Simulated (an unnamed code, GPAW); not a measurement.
# Polarisability and absorbance of two-dimensional Te2Au (model structure), part 2 of 2

A sheet has no bulk dielectric constant, so the results for Te2Au (model structure) are given per area. The structure is a model built here, which may or may not match a known phase. The cell is first relaxed with the unnamed code.

GPAW 26.7.0; DFT, RPBE, plane-wave PAW (GPAW data sets), scalar-relativistic, RPA, optical limit.

So far: Set-up; Relaxation.

## Step 3: Ground state

The self-consistent density comes first; it also tells whether there is a gap, which decides the occupations and the need for a Drude term.

This step: DFT, RPBE, plane-wave PAW (GPAW data sets), scalar-relativistic, ground state (GPAW 26.7.0).

The cell differs from the one that the last finished run ended in (c 29.452 → 18.801 Å).

Input file gs.py:

```python
from ase import Atoms
from ase.dft.bandgap import bandgap
from gpaw import GPAW, PW, FermiDirac

atoms = Atoms(['Au', 'Te', 'Te'],
              cell=[[4.071000784125, -0.000000005816, 0.000000000000],
                    [-2.035500387026, 3.525590100786, 0.000000000000],
                    [0.000000000000, 0.000000000000, 18.801376370000]],
              scaled_positions=[[0.333333333333, 0.666666666667, 0.500000000000],
                                [0.000000000000, 1.000000000000, 0.582895868300],
                                [0.666666666667, 0.333333333333, 0.417104131700]],
              pbc=[True, True, False])
atoms.calc = GPAW(mode=PW(500), xc='RPBE', kpts={'size': (6, 6, 1), 'gamma': True},
                  occupations=FermiDirac(0.05), maxiter=150, txt='gs.txt')
print('energy (eV)', atoms.get_potential_energy())
print('Fermi level (eV)', atoms.calc.get_fermi_level())
print('valence electrons', atoms.calc.get_number_of_electrons())
print('gap (eV)', bandgap(atoms.calc, output=None)[0])
print('direct gap (eV)', bandgap(atoms.calc, direct=True, output=None)[0])
atoms.calc.write('gs.gpw')
```

Started as:

```
> OMP_NUM_THREADS=1 python gs.py
```

Numbers of over 12 decimals in the logs are rounded to 6 here.

The program printed:

```text
__  _  _
 | _ |_)|_||  |
 |__||  | ||/\| - 26.7.0

Versions:
  Python: 3.12.14
  ASE:    3.29.0
  Numpy:  2.5.5
  Scipy:  1.18.1
  Libxc:  7.0.0

Input parameters:
  mode=PW(ecut=500.0),
  kpts=MonkhorstPack(size=(6, 6, 1), gamma=True),
  maxiter=150,
  occupations=Occupations(name='fermi-dirac', width=0.05, fixmagmom=False),
  xc=XC(name='RPBE')

Diagonalizing LCAO Hamiltonian
Converting LCAO to pw mode

         Te

             Au

                 Te

Atoms  # Å, Bohr magnetons
|   | symbol |         x |        y |         z |    initial magnetic moments |
| 0 |     Au |  0.000000 | 2.350393 |  9.400688 | ( 0.0000,  0.0000,  0.0000) |
| 1 |     Te | -2.035500 | 3.525590 | 10.959245 | ( 0.0000,  0.0000,  0.0000) |
| 2 |     Te |  2.035500 | 1.175197 |  7.842132 | ( 0.0000,  0.0000,  0.0000) |

Unit cell  # Å
| periodic |         x |         y |         z |   lengths |     angles |
|      yes |  4.071001 | -0.000000 |  0.000000 |  4.071001 |  90.000000 |
|      yes | -2.035500 |  3.525590 |  0.000000 |  4.071001 |  90.000000 |
|       no |  0.000000 |  0.000000 | 18.801376 | 18.801376 | 120.000000 |

Number of symmetries: 6
Symmetry operations  # r_c * U_cc + t_c -> r_c
|   | kind |            matrix            |
| 0 |  σ   |  1, 1, 0,  0,-1, 0,  0, 0, 1 |
| 1 |  E   |  1, 0, 0,  0, 1, 0,  0, 0, 1 |
| 2 |  C3  |  0, 1, 0, -1,-1, 0,  0, 0, 1 |
| 3 |  σ   |  0,-1, 0, -1, 0, 0,  0, 0, 1 |
| 4 |  σ   | -1, 0, 0,  1, 1, 0,  0, 0, 1 |
| 5 |  C3  | -1,-1, 0,  1, 0, 0,  0, 0, 1 |

BZ-sampling:
  Number of BZ points: 36
  Number of IBZ points: 7

  Monkhorst-Pack size: [6, 6, 1]
  Monkhorst-Pack shift: [0.083333, 0.083333, 0.0]

K-points  # in reciprocal-cell coordinates
|   |                                coordinates |     weight |
| 0 | (  0.00000000,   0.00000000,   0.00000000) | 0.02777778 |
| 1 | (  0.16666667,   0.00000000,   0.00000000) | 0.16666667 |
| 2 | (  0.33333333,  -0.16666667,   0.00000000) | 0.16666667 |
| 3 | (  0.33333333,   0.00000000,   0.00000000) | 0.16666667 |
| 4 | (  0.33333333,   0.33333333,   0.00000000) | 0.05555556 |
| 5 | (  0.50000000,   0.33333333,   0.00000000) | 0.33333333 |
| 6 | (  0.50000000,   0.50000000,   0.00000000) | 0.08333333 |

Plane wave coefficients: 6951
Cutoff: 500.0 eV

Spin-components: 1 (collinear spins)
Bands:           17
Projectors:      16
Spin-degeneracy: 2
Datatype:        complex128

Parallelization:
  kpt:    1
  domain: 1
  band:   1

Density:
  Valence electrons: 23.0
  Components: 1
  Grid points: [21 21 98]
  Charge: 0.0  # |e|

Potential:
  Grid points: [21 21 98]

species:
  Au:
    name:    Gold
    id:
    Z:       79.0
    valence: 11
    core:    68
    charge:  0.0  # [|e|]
    compensation charges:
      type: gauss
      rc: 0.42  # [Å]
      lmax: 2
    cutoffs:
      filter: 2.33  # [Å]
      core: 2.81  # [Å]
    projectors
    | kind |    occ | energy [eV] | rcut [Å] |
    |   6s |  1.000 |      -5.611 |    1.323 |
    |   6p |  0.000 |      -0.793 |    1.323 |
    |   5d | 10.000 |      -6.824 |    1.323 |
    |    s |        |      21.600 |    1.323 |
    |    p |        |      26.419 |    1.323 |
    |    d |        |      20.388 |    1.323 |

    Using partial waves for Au as LCAO basis

  Te:
    name:    Tellurium
    id:
    Z:       52.0
    valence: 6
    core:    46
    charge:  0.0  # [|e|]
    compensation charges:
      type: gauss
      rc: 0.36  # [Å]
      lmax: 2
    cutoffs:
      filter: 2.09  # [Å]
      core: 3.17  # [Å]
    projectors
    | kind |    occ | energy [eV] | rcut [Å] |
    |   5s |  2.000 |     -15.026 |    1.180 |
    |   5p |  4.000 |      -5.917 |    1.196 |
    |    s |        |      12.185 |    1.180 |
    |    p |        |      21.294 |    1.196 |
    |    d |        |       0.000 |    1.238 |

    Using partial waves for Te as LCAO basis

Reference energy: -886212.750742  # eV

eigensolver:
  PPCG
  Converge bands: occupied
  niter=2

density mixing:
  MSR1-Mixer
  Pratt-step length: 0.05
  Maximum mixing coefficient: 0.75
  Old densities: 10
  SVD Regularization: 0.005
  Good broyden scale: 1.0
  Trust region scale: 1.0
  Backstep threshold: 4.0
  History deletion threshold: 6.0
  Fourier metric: weight=20.0, sigma=0.015

occupation numbers:
  Fermi-Dirac:
    width: 0.0500  # eV

poisson solver:
  ecut: 4000.0  # eV

xc functional:
  name: RPBE with 2 nearest neighbor stencil

convergence criteria:
- Maximum [total energy] change in last 3 cyles: 0.0005 eV / valence electron
- Maximum integral of absolute [dens]ity change: 0.0001 electrons / valence electron
- Maximum integral of absolute [eigenst]ate change: 4e-08 eV^2 / valence electron
maximum number of iterations: 150

SCF iterations
|iter     |      energy | eigst |  dens |
|iter:   1||   -8.892129 | +0.10 |       |
|iter:   2||   -8.502818 | -1.52 | -1.03 |
|iter:   3||   -7.932475 | -1.23 | -1.11 |
|iter:   4||   -7.911443 | -2.78 | -1.49 |
|iter:   5||   -7.905989 | -3.29 | -1.79 |
|iter:   6||   -7.905903c| -4.31 | -2.34 |
|iter:   7||   -7.905959c| -5.04 | -2.96 |
|iter:   8||   -7.905965c| -6.19 | -3.63 |
|iter:   9||   -7.905965c| -7.03 | -4.21c|
|iter:  10||   -7.905966c| -7.85c| -4.75c|

Converged in 10 steps
Energy contributions relative to reference atoms: (reference = -886212.750742)

Energy contributions:
  Kinetic:         -13.506911
  Coulomb:           9.840024
  Zero:              0.509614
  External:          0.000000
  Xc:               -4.721350
  Entropy:          -0.054686
  Spinorbit:         0.000000
  ----------------------------
  Free energy:      -7.933308
  Extrapolated:     -7.905966

dipole moment: (-25.213519, 14.556887, -0.000582)  # |e|*Ang

Fermi level: -1.048
Eigenvalues  # (at kpt = [0.000, 0.000, 0.000])
| band index |      eig [eV] | occ [0-2] |
|          0 |       -13.400 |     2.000 |
|        ... |               |           |
|          3 |        -6.686 |     2.000 |
|          4 |        -6.649 |     2.000 |
|          5 |        -5.745 |     2.000 |
|          6 |        -5.745 |     2.000 |
|          7 |        -4.359 |     2.000 |
|          8 |        -2.174 |     2.000 |
|          9 |        -1.247 |     1.964 |
|         10 |        -1.247 |     1.964 |
|         11 |         0.101 |     0.000 |
|         12 |         0.101 |     0.000 |
|         13 |         2.039 |     0.000 |
|         14 |         3.041 |     0.000 |
|         15 |         3.197 |     0.000 |
|         16 |         3.344 |     0.000 |

No gap
No difference between direct/indirect transitions
vacuum-level: 3.510  # V

--- standard output ---
energy (eV) -7.905966
Fermi level (eV) -1.047572
valence electrons 23.0
gap (eV) 0.0
direct gap (eV) 0.0
```

Numbers from this step:

* energy: -7.906 eV
* Fermi energy: -1.048 eV
* electrons: 23

There are states at the Fermi level within the smearing, so the occupations stay smeared and the carriers get a Drude term.

## Step 4: Bands for the response

At the fixed density, many empty bands are solved on the mesh of the response, since the spectrum sums over them.

This step: DFT, RPBE, plane-wave PAW (GPAW data sets), scalar-relativistic, bands at fixed density (GPAW 26.7.0).

Input file nscf.py:

```python
from ase.dft.bandgap import bandgap
from gpaw import GPAW, FermiDirac

calc = GPAW('gs.gpw').fixed_density(kpts={'size': (24, 24, 1), 'gamma': True}, nbands=60, convergence={'bands': 54},
                                    occupations=FermiDirac(0.05), txt='nscf.txt')
print('gap (eV)', bandgap(calc, output=None)[0])
print('direct gap (eV)', bandgap(calc, direct=True, output=None)[0])
print('top band over the Fermi level (eV)', min(calc.get_eigenvalues(kpt=k)[53] for k in range(len(calc.get_ibz_k_points()))) - calc.get_fermi_level())
calc.write('full.gpw', mode='all')
```

Started as:

```
> OMP_NUM_THREADS=1 python nscf.py
```

The program printed:

```text
Diagonalizing LCAO Hamiltonian
Converting LCAO to pw mode
convergence criteria:
- Maximum integral of absolute [eigenst]ate change: 4e-08 eV^2 / valence electron
maximum number of iterations: 150

SCF iterations
|iter     |      energy | eigst |  dens |
|iter:   1||             | +3.66 |       |
|iter:   2||             | +2.24 |       |
|iter:   3||             | +1.29 |       |
|iter:   4||             | +0.16 |       |
|iter:   5||             | -0.85 |       |
|iter:   6||             | -1.66 |       |
|iter:   7||             | -2.39 |       |
|iter:   8||             | -3.07 |       |
|iter:   9||             | -3.73 |       |
|iter:  10||             | -4.36 |       |
|iter:  11||             | -4.94 |       |
|iter:  12||             | -5.52 |       |
|iter:  13||             | -6.07 |       |
|iter:  14||             | -6.59 |       |
|iter:  15||             | -7.08 |       |
|iter:  16||             | -7.51c|       |
SCF steps: 16
  __  _  _
 | _ |_)|_||  |
 |__||  | ||/\| - 26.7.0

Versions:
  Python: 3.12.14
  ASE:    3.29.0
  Numpy:  2.5.5
  Scipy:  1.18.1
  Libxc:  7.0.0

Input parameters:
  mode=PW(ecut=500.0),
  convergence={'bands': 54},
  gpts=array([21, 21, 98]),
  kpts=MonkhorstPack(size=(24, 24, 1), gamma=True),
  maxiter=150,
  nbands=60,
  occupations=Occupations(name='fermi-dirac', width=0.05, fixmagmom=False),
  parallel={},
  xc=XC(name='RPBE')

--- standard output ---
gap (eV) 0.0
direct gap (eV) 0.0
top band over the Fermi level (eV) 17.173707
```

## Step 5: Dielectric function, RPA

Local fields let the induced charge screen the field inside the cell, which as a rule lowers ε, most along directions where the density is uneven.

This step: DFT, RPBE, plane-wave PAW (GPAW data sets), scalar-relativistic, RPA, optical limit (GPAW 26.7.0).

Input file df.py:

```python
from gpaw.response.df import DielectricFunction

df = DielectricFunction('full.gpw', frequencies={'type': 'nonlinear', 'domega0': 0.03, 'omega2': 8},
                        ecut=80,
                        eta=0.1,
                        nbands=54,
                        truncation='2D',
                        rate=0.03,
                        txt='df.txt')
for direction in ['x', 'z']:
    df.get_polarizability(xc='RPA', direction=direction, filename=f'df_{direction}.csv')
```

Started as:

```
> OMP_NUM_THREADS=1 python df.py
```

The program printed:

```text
Using integrator: PointIntegrator
NonLinearFrequencyDescriptor(from 0.000 to 31.481 eV, 400 points)
Nonperiodic BCs:  [False False  True]
Using integrator: PointIntegrator
NonLinearFrequencyDescriptor(from 0.000 to 31.481 eV, 400 points)
Nonperiodic BCs:  [False False  True]
Using integrator: PointIntegrator

Calculating chi0 body with:
    Ground state adapter containing:
    Number of spins: 1
    Number of kpoints: 576
    Number of irreducible kpoints: 61
    Number of completely occupied states: 9
    Number of partially occupied states: 13

    Linear response parametrization:
    q_c: [0.0, 0.0, 0.0]
    Number of frequency points: 400
    Planewave cutoff: 80.0
    Number of bands: 54
    Number of planewaves: 405
    Broadening (eta): 0.1

Integrating chi0 body.

Symmetries of q_c:
    Direct symmetries (Uq -> q): 6
    Indirect symmetries (TUq -> q): 6
In total 12 allowed symmetries.

61 groups of equivalent kpoints. 89.409722% reduction.

Integral kind: spectral function

Calculating chi0 optical extensions with:
    Ground state adapter containing:
    Number of spins: 1
    Number of kpoints: 576
    Number of irreducible kpoints: 61
    Number of completely occupied states: 9
    Number of partially occupied states: 13

    Linear response parametrization:
    Number of frequency points: 400
    Planewave cutoff: 80.0
    Number of bands: 54
    Number of planewaves: 405
    Broadening (eta): 0.1
Integrating chi0 head and wings.

Symmetries of q_c:
    Direct symmetries (Uq -> q): 6
    Indirect symmetries (TUq -> q): 6
In total 12 allowed symmetries.

61 groups of equivalent kpoints. 89.409722% reduction.

Integral kind: spectral function wings

Calculating drude chi0 with:
    Number of frequency points:400
    Plasma frequency decay rate: 0.03 eV

    Ground state adapter containing:
    Number of spins: 1
    Number of kpoints: 576
    Number of irreducible kpoints: 61
    Number of completely occupied states: 9
    Number of partially occupied states: 13

Symmetries of q_c:
    Direct symmetries (Uq -> q): 6
    Indirect symmetries (TUq -> q): 6
In total 12 allowed symmetries.

61 groups of equivalent kpoints. 89.409722% reduction.

Integral kind: intraband
Plasma frequency:
[[2.57-0.j 0.  -0.j 0.  -0.j]
 [0.  -0.j 2.57-0.j 0.  +0.j]
 [0.  -0.j 0.  +0.j 0.07+0.j]]
```

Read-outs, printed or worked out from the files:

```
strongest absorbance peak : 4.257 eV
peak absorbance           : 14.17 %
```

Some rows of df_x.csv (energy; Re and Im without local fields; Re and Im with them):

```text
0.000000, 11006.915780, -0.000000, 11005.015931, -0.000000
0.460735, -30.492407, 31.577497, -32.655542, 31.102462
0.943989, -6.797323, 18.888171, -8.191643, 15.788196
1.451455, -6.189285, 8.241356, -5.871317, 6.983723
1.984998, -1.609243, 6.245640, -1.420274, 4.815062
2.546682, -1.389904, 5.014806, -0.589083, 3.811259
3.138794, -0.396480, 2.072211, -0.465210, 2.077977
3.763875, 1.978628, 2.779466, 1.659729, 2.397444
4.424758, -1.734913, 5.153698, -0.988920, 5.092109
5.124608, -1.710122, 2.897475, -1.590019, 3.077338
5.866977, -2.107823, 1.888282, -2.346613, 2.200164
6.655862, -1.123824, 1.202917, -1.439575, 1.110740
7.495775, -0.580163, 1.122986, -0.857279, 0.920064
8.391833, -0.572864, 1.660791, -0.543872, 1.161325
9.349861, -0.724829, 1.374769, -0.591365, 1.058748
10.376517, -0.930612, 1.025057, -0.817447, 0.887354
11.479449, -0.900697, 1.119119, -0.628064, 0.775302
12.667487, -1.005468, 0.550586, -0.712956, 0.720916
13.950874, -0.787453, 0.444458, -0.605944, 0.489481
15.341572, -0.637502, 0.269858, -0.558080, 0.345111
16.853625, -0.539934, 0.249976, -0.478633, 0.293599
```

The absorbance of the free sheet, E ∥ x has structure finer than the step of the table below, so its rows give means over 0.5 eV, whole bins alone (the curve runs from 0.305 to 17.2 eV). Peaks (eV: height): 0.49: 8.45, 1.01: 9.13, 2.74: 7.38, 4.24: 14.2, 8.64: 6.73.

Table of absorbance of the free sheet, E ∥ x by photon energy; means over each step:

photon energy (eV), absorbance of the free sheet, E ∥ x (%) and a bar from the least value:
```
      1.0        7.9 ################
      1.5        5.7 ########
      2.0        5.5 ########
      2.5        6.2 ##########
      3.0        5.2 #######
      3.5        5.1 ######
      4.0       10.3 ########################
      4.5       12.3 ##############################
      5.0       10.1 #######################
      5.5        9.6 #####################
      6.0        7.0 ############
      6.5        4.9 ######
      7.0        4.4 ####
      7.5        4.5 ####
      8.0        5.2 #######
      8.5        6.2 ##########
      9.0        5.7 ########
      9.5        6.2 ##########
     10.0        6.0 #########
     10.5        5.2 #######
     11.0        5.1 ######
     11.5        5.4 #######
     12.0        5.3 #######
     12.5        5.7 ########
     13.0        4.8 #####
     13.5        4.5 ####
     14.0        4.2 ###
     14.5        4.0 ###
     15.0        3.7 ##
     15.5        3.3 
     16.0        3.5 #
     16.5        3.2
```

Table of Im polarisability per area by photon energy; read off at these points:

| photon energy (eV) | E ∥ x (Å) | E ∥ z (Å) |
| --- | --- | --- |
| 0.50 | 29.1 | 0.0194 |
| 1.00 | 15.7 | 0.00489 |
| 1.50 | 6.52 | 0.0143 |
| 2.00 | 4.86 | 0.00957 |
| 2.50 | 3.70 | 0.0185 |
| 3.00 | 2.55 | 0.0101 |
| 3.50 | 2.44 | 0.0246 |
| 4.00 | 4.94 | 0.0205 |
| 4.24 | 6.13 | 0.0336 |
| 4.50 | 4.91 | 0.0661 |
| 5.00 | 3.32 | 0.101 |
| 5.50 | 3.01 | 0.148 |
| 6.00 | 1.83 | 0.125 |
| 6.50 | 1.21 | 0.105 |
| 7.00 | 0.995 | 0.154 |
| 7.50 | 0.919 | 0.228 |
| 8.00 | 1.07 | 0.199 |
| 8.50 | 1.24 | 0.192 |
| 9.00 | 1.03 | 0.231 |
| 9.50 | 1.10 | 0.251 |
| 10.00 | 0.986 | 0.233 |
| 10.50 | 0.824 | 0.295 |
| 11.00 | 0.771 | 0.358 |
| 11.50 | 0.774 | 0.392 |
| 12.00 | 0.714 | 0.292 |
| 12.50 | 0.778 | 0.288 |
| 13.00 | 0.581 | 0.331 |
| 13.50 | 0.539 | 0.368 |
| 14.00 | 0.493 | 0.425 |
| 14.50 | 0.452 | 0.429 |
| 15.00 | 0.409 | 0.491 |
| 15.50 | 0.341 | 0.651 |
| 16.00 | 0.369 | 0.733 |
| 16.23 | 0.338 | 0.759 |
| 16.50 | 0.321 | 0.697 |
| 17.00 | 0.291 | 0.544 |

Table of Re polarisability per area by photon energy:

| photon energy (eV) | E ∥ x (Å) | E ∥ z (Å) |
| --- | --- | --- |
| 1 | -8.96 | 0.446 |
| 2 | -1.46 | 0.461 |
| 3 | -1.52 | 0.480 |
| 4 | 2.72 | 0.515 |
| 5 | -1.98 | 0.538 |
| 6 | -2.05 | 0.492 |
| 7 | -1.10 | 0.583 |
| 8 | -0.605 | 0.479 |
| 9 | -0.747 | 0.528 |
| 10 | -0.743 | 0.526 |
| 11 | -0.569 | 0.495 |
| 12 | -0.583 | 0.409 |
| 13 | -0.691 | 0.506 |
| 14 | -0.599 | 0.515 |
| 15 | -0.591 | 0.583 |
| 16 | -0.511 | 0.421 |
| 17 | -0.482 | 0.213 |

## Step 6: Results

```yaml
strongest_absorbance_peak: 4.26 eV
peak_absorbance: 14.2 %
```

**Reading.** At this level (RPBE, RPA) the Te2Au sheet is metallic or nearly so and absorbs 6.2 % of green light at normal incidence. In the base run the highest peak of the absorbance, the carriers’ rise at the lowest energies apart, is 14.2 % of normally incident light, at 4.26 eV (E ∥ x, up to 17 eV). The carriers' damping of 0.03 eV is typed, not computed; it shapes the response at the lowest energies. Spin-orbit coupling is left out although heavy atoms are present. The sum runs over mesh points, so small or evenly spaced maxima can still be ripples of the mesh. The curves end at 17 eV, about where the summed bands run out. GPAW gives the polarisability directly, with the Coulomb interaction cut off across the sheet. In this version of GPAW the matrix elements of the optical limit are incomplete, which can lower ε − 1 by up to a tenth where first-row anions or d states rule, and shift it by more in d metals. GPAW's carrier term has the form −ωp²/(ω + i·rate)², which damps like twice the rate and fails at low energy, so the curves leave the lowest energies out.

[Machine, clock and banner lines and Python warnings are left out of the logs.]

[Logs are printed without paths, hosts, clocks, repeated set-up lines and the standing remarks that a program may print on its own settings, such as how far it seeks lower states.]

[Hosts, paths, dates, database ids (printed as entryN), source tags and the programs' standing remarks are cut or masked in the printed files.]
